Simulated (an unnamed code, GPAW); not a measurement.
# Accuracy in the optics of TiO2 (model structure)

How far do the settings move the optical read-outs of TiO2 (model structure)? The cell was made here by substitution or stacking, whether or not such a phase is known. The cell is first relaxed with the unnamed code.

Method: DFT, RPBE, plane-wave PAW (GPAW data sets), scalar-relativistic, RPA, optical limit, in GPAW 26.7.0.

## (1) Set-up

The cell holds 3 atoms: 1 Ti and 2 O. Cell: a = 3.460 Å, b = 3.460 Å, c = 28.145 Å, α = 90.0°, β = 90.0°, γ = 60.0°. All Sn replaced by Ti in a single layer of SnO2. Vacuum lies along c. The height across the vacuum is the one that the program set for its solve, not the one typed.

## (2) Relaxation

Spectra hang on bond lengths, so the cell is first brought to its minimum.

This step: DFT, RPBE, plane-wave PAW, default files, scalar-relativistic, relaxation (unnamed code).

File input.yaml:

```yaml
crystal:
  lattice:
    - [3.4597437834, -5.8e-09, 0.0]
    - [1.7298718967, 2.9962260041, 0.0]
    - [0.0, 0.0, 18.03074667]
  atoms:
    - { symbol: Ti, position: [0.3333333333, 0.3333333333, 0.5] }
    - { symbol: O, position: [0.0, 0.0, 0.43975917] }
    - { symbol: O, position: [0.6666666667, 0.6666666667, 0.56024083] }
  periodic: [true, true, false]
kpoints:
  mp_grid: { grid: [7, 7, 1] }
scf:
  occupations: { method: fermi_dirac, width: 0.05 }
hamiltonian:
  xc: rpbe
output:
  forces: true
  stress: true
relax:
  f_tol: 0.02
  max_steps: 50
  cell: {}
```

On the command line:

```sh
> dft run input.yaml --threads 1 --pin off --max-ram 4096MiB --backend cpu --events-out ev --progress --plain --runs-dir out
```

Numbers of over 12 decimals in the logs are rounded to 6 here.

Log:

```text
[...]
F+E_penalty+E_count = -3646.22702403 eV   max|allowed force component| = 3.450e-4 eV/Å   (the final SCF, on the basis selected at the relaxed cell)
  cell:  # Å, volume = 221.0782 Å³
    - [3.011681, -5.037323864896037e-9, 0]
    - [1.505841, 2.608192, 0]
    - [0, 0, 28.144749]
  atoms:
    - { symbol: Ti, position: [0.333333, 0.333333, 0.320322] }
    - { symbol: O, position: [-1.928868009186133e-19, 1.9667032380605086e-18, 0.285870] }
    - { symbol: O, position: [0.666667, 0.666667, 0.354773] }
[key lines of the parts left out:]
SCF converged after 6 iterations
Free energy (F): -3646.227024 eV
Fermi energy:    -6.780913 eV
P = ½ c Tr σ = -0.0140 N/m
```

Wall time 22 s (1 thread of Arm Neoverse V1, shared host); peak memory 0.43 GiB.

With the open boundary the program solves in a cell lengthened to 28.1 Å along the normal; volumes below are of that cell.

The steps of the relaxation:

```
step  energy less that of the first step (eV)  largest force component (eV/Å)  volume (Å³)
   1                                   0.0000                          2.8132       291.75
   2                                  -1.2920                          0.7787       277.79
   3                                  -2.0330                          0.7528       251.08
   4                                  -2.4158                          0.2757       225.46
   5                                  -2.4287                          0.0970       220.68
   6                                  -2.4291                          0.0004       221.61
  7*                                  -2.4191                          0.0001       221.61
   8                                  -2.4196                          0.0004       221.08
  9*                                  -2.4192                          0.0003       221.08
```

Relaxation steps marked * repeat the geometry before them on a plane-wave basis chosen anew for their cell, so energy and pressure can jump there.

Forces are held to the 12 operations that the run works with; a distortion that breaks them can't arise in this run.

```
cell as run  before  after   change
      a (Å)   3.460  3.012  -13.0 %
      b (Å)   3.460  3.012  -13.0 %
```

The atoms that moved most (Å, along periodic axes as changes of fractional coordinates times the final cell, across vacuum about the mean position):

```
atom     dx     dy      dz  length
  O2  0.000  0.000   0.117   0.117
  O3  0.000  0.000  -0.117   0.117
```

The relaxed structure:

```xyz
3
Lattice="3.0117 0.0000 0.0000 1.5058 2.6082 0.0000 0.0000 0.0000 28.1447" Properties=species:S:1:pos:R:3
Ti    1.5058    0.8694    9.0154
O     0.0000    0.0000    8.0458
O     3.0117    1.7388    9.9850
```

The relaxation ends with a largest force component of 3.4e-4 eV/Å.

## (3) Ground state

First the ground state: is it a metal or has it a gap?

This step: DFT, RPBE, plane-wave PAW (GPAW data sets), scalar-relativistic, ground state (GPAW 26.7.0).

The cell differs from the one that the last finished run ended in (c 28.145 → 18.031 Å).

File gs.py:

```python
from ase import Atoms
from ase.dft.bandgap import bandgap
from gpaw import GPAW, PW, FermiDirac

atoms = Atoms(['Ti', 'O', 'O'],
              cell=[[3.011681122668, -0.000000005012, 0.000000000000],
                    [1.505840565674, 2.608192357822, 0.000000000000],
                    [0.000000000000, 0.000000000000, 18.030746670000]],
              scaled_positions=[[0.333333333333, 0.333333333333, 0.500000000000],
                                [1.000000000000, 0.000000000000, 0.446223923000],
                                [0.666666666667, 0.666666666667, 0.553776077000]],
              pbc=[True, True, False])
atoms.calc = GPAW(mode=PW(450), xc='RPBE', kpts={'size': (9, 9, 1), 'gamma': True},
                  occupations=FermiDirac(0.05), maxiter=150, txt='gs.txt')
print('energy (eV)', atoms.get_potential_energy())
print('Fermi level (eV)', atoms.calc.get_fermi_level())
print('valence electrons', atoms.calc.get_number_of_electrons())
print('gap (eV)', bandgap(atoms.calc, output=None)[0])
print('direct gap (eV)', bandgap(atoms.calc, direct=True, output=None)[0])
atoms.calc.write('gs.gpw')
```

On the command line:

```sh
> OMP_NUM_THREADS=1 python gs.py
```

Log:

```text
__  _  _
 | _ |_)|_||  |
 |__||  | ||/\| - 26.7.0

Versions:
  Python: 3.12.14
  ASE:    3.29.0
  Numpy:  2.5.5
  Scipy:  1.18.1
  Libxc:  7.0.0

Input parameters:
  mode=PW(ecut=450.000000),
  kpts=MonkhorstPack(size=(9, 9, 1), gamma=True),
  maxiter=150,
  occupations=Occupations(name='fermi-dirac', width=0.05, fixmagmom=False),
  xc=XC(name='RPBE')

Diagonalizing LCAO Hamiltonian
Converting LCAO to pw mode

[...]
|         17 |         1.957 |     0.000 |
|         18 |         2.433 |     0.000 |

Gap: 2.729 eV
Transition (v -> c):
  (s=0, k=5, n=11, [0.33, 0.22, 0.00]) -> (s=0, k=0, n=12, [0.00, 0.00, 0.00])
Direct/indirect transitions are different
Direct gap: 2.867 eV
Transition at: (s=0, k=0, n=11, [0.00, 0.00, 0.00])
vacuum-level: 2.946  # V

--- standard output ---
energy (eV) -22.853703
Fermi level (eV) -4.162449
valence electrons 24.0
gap (eV) 2.728938
direct gap (eV) 2.866576
[key lines of the parts left out:]
Converged in 14 steps
Free energy:     -22.853703
dipole moment: (-15.011900, -8.667125, 0.000004)  # |e|*Ang
```

This step gave:

```
energy                 : -22.85 eV
Fermi energy           : -4.162 eV
gap on the k-mesh      : 2.729 eV
direct gap on the mesh : 2.867 eV
electrons              : 24
```

There is a gap, 2.73 eV on this mesh (points off the mesh can give less), so no carriers' term is needed.

## (4) Bands for the response

At the fixed density, many empty bands are solved on the mesh of the response, since the spectrum sums over them.

This step: DFT, RPBE, plane-wave PAW (GPAW data sets), scalar-relativistic, bands at fixed density (GPAW 26.7.0).

File nscf.py:

```python
from ase.dft.bandgap import bandgap
from gpaw import GPAW, FermiDirac

calc = GPAW('gs.gpw').fixed_density(kpts={'size': (24, 24, 1), 'gamma': True}, nbands=48, convergence={'bands': 42},
                                    occupations=FermiDirac(0.001), txt='nscf.txt')
print('gap (eV)', bandgap(calc, output=None)[0])
print('direct gap (eV)', bandgap(calc, direct=True, output=None)[0])
print('top band over the Fermi level (eV)', min(calc.get_eigenvalues(kpt=k)[41] for k in range(len(calc.get_ibz_k_points()))) - calc.get_fermi_level())
calc.write('full.gpw', mode='all')
```

On the command line:

```sh
> OMP_NUM_THREADS=1 python nscf.py
```

Log:

```text
Diagonalizing LCAO Hamiltonian
Converting LCAO to pw mode
convergence criteria:
- Maximum integral of absolute [eigenst]ate change: 4e-08 eV^2 / valence electron
maximum number of iterations: 150

SCF iterations
|iter     |      energy | eigst |  dens |
|iter:   1||             | +3.32 |       |
|iter:   2||             | +1.90 |       |
|iter:   3||             | +0.92 |       |
[...]
|iter:  13||             | -6.46 |       |
|iter:  14||             | -7.06 |       |
|iter:  15||             | -7.58c|       |
SCF steps: 15
  __  _  _
 | _ |_)|_||  |
 |__||  | ||/\| - 26.7.0

Versions:
  Python: 3.12.14
  ASE:    3.29.0
  Numpy:  2.5.5
  Scipy:  1.18.1
  Libxc:  7.0.0

Input parameters:
  mode=PW(ecut=450.000000),
  convergence={'bands': 42},
  gpts=array([15, 15, 90]),
  kpts=MonkhorstPack(size=(24, 24, 1), gamma=True),
  maxiter=150,
  nbands=48,
  occupations=Occupations(name='fermi-dirac', width=0.001, fixmagmom=False),
  parallel={},
  xc=XC(name='RPBE')

--- standard output ---
gap (eV) 2.686592
direct gap (eV) 2.866576
top band over the Fermi level (eV) 20.294177
```

This step gave:

| Item | Value |
| --- | --- |
| gap on the k-mesh | 2.687 eV |

## (5) Dielectric function, RPA

Local fields let the induced charge screen the field inside the cell, which as a rule lowers ε, most along directions where the density is uneven.

This step: DFT, RPBE, plane-wave PAW (GPAW data sets), scalar-relativistic, RPA, optical limit (GPAW 26.7.0).

File df.py:

```python
from gpaw.response.df import DielectricFunction

df = DielectricFunction('full.gpw', frequencies={'type': 'nonlinear', 'domega0': 0.03, 'omega2': 8},
                        ecut=80,
                        eta=0.1,
                        nbands=42,
                        truncation='2D',
                        txt='df.txt')
for direction in ['x', 'z']:
    df.get_polarizability(xc='RPA', direction=direction, filename=f'df_{direction}.csv')
```

On the command line:

```sh
> OMP_NUM_THREADS=1 python df.py
```

Log:

```text
Using integrator: PointIntegrator
NonLinearFrequencyDescriptor(from 0.000 to 85.358 eV, 526 points)
Nonperiodic BCs:  [False False  True]
Using integrator: PointIntegrator
NonLinearFrequencyDescriptor(from 0.000 to 85.358 eV, 526 points)
Nonperiodic BCs:  [False False  True]

Calculating chi0 body with:
    Ground state adapter containing:
    Number of spins: 1
    Number of kpoints: 576
    Number of irreducible kpoints: 61
    Number of completely occupied states: 12
    Number of partially occupied states: 12

    Linear response parametrization:
    q_c: [0.0, 0.0, 0.0]
[...]
Calculating chi0 optical extensions with:
    Ground state adapter containing:
    Number of spins: 1
    Number of kpoints: 576
    Number of irreducible kpoints: 61
    Number of completely occupied states: 12
    Number of partially occupied states: 12

    Linear response parametrization:
    Number of frequency points: 526
    Planewave cutoff: 80.0
    Number of bands: 42
    Number of planewaves: 231
    Broadening (eta): 0.1
Integrating chi0 head and wings.

Symmetries of q_c:
    Direct symmetries (Uq -> q): 6
    Indirect symmetries (TUq -> q): 6
In total 12 allowed symmetries.

61 groups of equivalent kpoints. 89.409722% reduction.

Integral kind: spectral function wings
```

Read-outs, printed or worked out from the files:

- static polarisability along x: 1.970 Å
- strongest absorbance peak: 6.976 eV
- peak absorbance: 14.27 %

The absorbance of the free sheet, E ∥ x has structure finer than the step of the table below, so its rows give means over 0.5 eV, whole bins alone (the curve runs from 0 to 19.9 eV). Peaks (eV: height): 4.33: 9.18, 6.99: 14.3, 7.79: 11.3, 9.48: 5.85, 17.83: 5.12.

Values under the direct gap are tails of Lorentzian lines. The absorbance of the free sheet, E ∥ x by photon energy; means over each step:

photon energy (eV), absorbance of the free sheet, E ∥ x (%) and a bar:
```
      0.5        0.0 
      1.0        0.0 
      1.5        0.0 
      2.0        0.1 
      2.5        0.3 #
      3.0        2.2 #####
      3.5        4.3 ##########
      4.0        5.1 ############
      4.5        7.9 ##################
      5.0        6.7 ###############
      5.5        7.3 #################
      6.0       10.7 #########################
      6.5       12.0 ############################
      7.0       13.1 ##############################
      7.5        9.7 ######################
      8.0        7.5 #################
      8.5        5.0 ###########
      9.0        3.8 #########
      9.5        4.6 ##########
     10.0        2.2 #####
     10.5        1.4 ###
     11.0        1.2 ###
     11.5        1.1 ###
     12.0        1.4 ###
     12.5        1.8 ####
     13.0        1.9 ####
     13.5        2.2 #####
     14.0        2.5 ######
     14.5        2.9 #######
     15.0        3.5 ########
     15.5        3.8 #########
     16.0        3.6 ########
     16.5        3.7 ########
     17.0        4.2 ##########
     17.5        4.5 ##########
     18.0        4.8 ###########
     18.5        4.7 ###########
     19.0        4.5 ##########
     19.5        4.4 ##########
```

## (6) Broadening, 0.02 eV

Only the lines' width or shape changes, not the transitions.

Changes to df.py since step 5:

```diff
@@ -4,3 +4,3 @@
                         ecut=80,
-                        eta=0.1,
+                        eta=0.02,
                         nbands=42,
@@ -8,3 +8,3 @@
                         txt='df.txt')
-for direction in ['x', 'z']:
+for direction in ['x']:
     df.get_polarizability(xc='RPA', direction=direction, filename=f'df_{direction}.csv')
```

On the command line:

```sh
> OMP_NUM_THREADS=1 python df.py
```

Log:

```text
Using integrator: PointIntegrator
NonLinearFrequencyDescriptor(from 0.000 to 85.358 eV, 526 points)
Nonperiodic BCs:  [False False  True]
Using integrator: PointIntegrator
NonLinearFrequencyDescriptor(from 0.000 to 85.358 eV, 526 points)
Nonperiodic BCs:  [False False  True]

Calculating chi0 body with:
    Ground state adapter containing:
    Number of spins: 1
    Number of kpoints: 576
    Number of irreducible kpoints: 61
    Number of completely occupied states: 12
    Number of partially occupied states: 12

    Linear response parametrization:
    q_c: [0.0, 0.0, 0.0]
[...]
Calculating chi0 optical extensions with:
    Ground state adapter containing:
    Number of spins: 1
    Number of kpoints: 576
    Number of irreducible kpoints: 61
    Number of completely occupied states: 12
    Number of partially occupied states: 12

    Linear response parametrization:
    Number of frequency points: 526
    Planewave cutoff: 80.0
    Number of bands: 42
    Number of planewaves: 231
    Broadening (eta): 0.02
Integrating chi0 head and wings.

Symmetries of q_c:
    Direct symmetries (Uq -> q): 6
    Indirect symmetries (TUq -> q): 6
In total 12 allowed symmetries.

61 groups of equivalent kpoints. 89.409722% reduction.

Integral kind: spectral function wings
```

The sum runs over mesh points 0.10 Å⁻¹ apart with no interpolation, so peaks are partly noise of the mesh and static values carry its error.

The absorbance of the free sheet has structure finer than the step of the table below, so its rows give means over 0.5 eV, whole bins alone (the curve runs from 0 to 19.9 eV). Peaks (eV: height): base run 4.33: 9.18, 6.99: 14.3, 7.79: 11.3, 9.48: 5.85, 17.83: 5.12; broadening, 0.02 eV 4.33: 12.7, 5.37: 10.3, 5.87: 15.1, 6.39: 14.4, 6.99: 17.3, 7.79: 14.4, 9.48: 8.97.

The runs together. Table of absorbance of the free sheet by photon energy; means over each step:

```
photon energy (eV)  base run (%)  broadening, 0.02 eV (%)
               0.5       0.00281                   5.6e-4
               1.0        0.0117                  0.00234
               1.5        0.0314                  0.00629
               2.0        0.0779                   0.0157
               2.5         0.269                   0.0574
               3.0          2.15                     2.18
               3.5          4.27                     4.62
               4.0          5.13                     4.74
               4.5          7.91                     8.60
               5.0          6.71                     6.46
               5.5          7.29                     6.86
               6.0          10.7                     11.4
               6.5          12.0                     12.4
               7.0          13.1                     14.1
               7.5          9.68                     9.39
               8.0          7.53                     7.46
               8.5          5.02                     4.87
               9.0          3.84                     3.41
               9.5          4.58                     4.90
              10.0          2.23                     1.89
              10.5          1.42                     1.20
              11.0          1.17                     1.00
              11.5          1.13                    0.968
              12.0          1.41                     1.33
              12.5          1.78                     1.74
              13.0          1.93                     1.80
              13.5          2.20                     2.15
              14.0          2.55                     2.54
              14.5          2.91                     2.91
              15.0          3.54                     3.63
              15.5          3.75                     3.74
              16.0          3.62                     3.59
              16.5          3.66                     3.59
              17.0          4.19                     4.24
              17.5          4.47                     4.46
              18.0          4.84                     4.95
              18.5          4.69                     4.75
              19.0          4.48                     4.46
              19.5          4.43                     4.46
```

The static polarisability stays at 1.97 Å.

(Part 1 of 2 ends here.)

[Machine, clock and banner lines and Python warnings are left out of the logs.]

[Logs are printed without paths, hosts, clocks, repeated set-up lines and the standing remarks that a program may print on its own settings, such as how far it seeks lower states.]

[Hosts, paths, dates, database ids (printed as entryN), source tags and the programs' standing remarks are cut or masked in the printed files.]
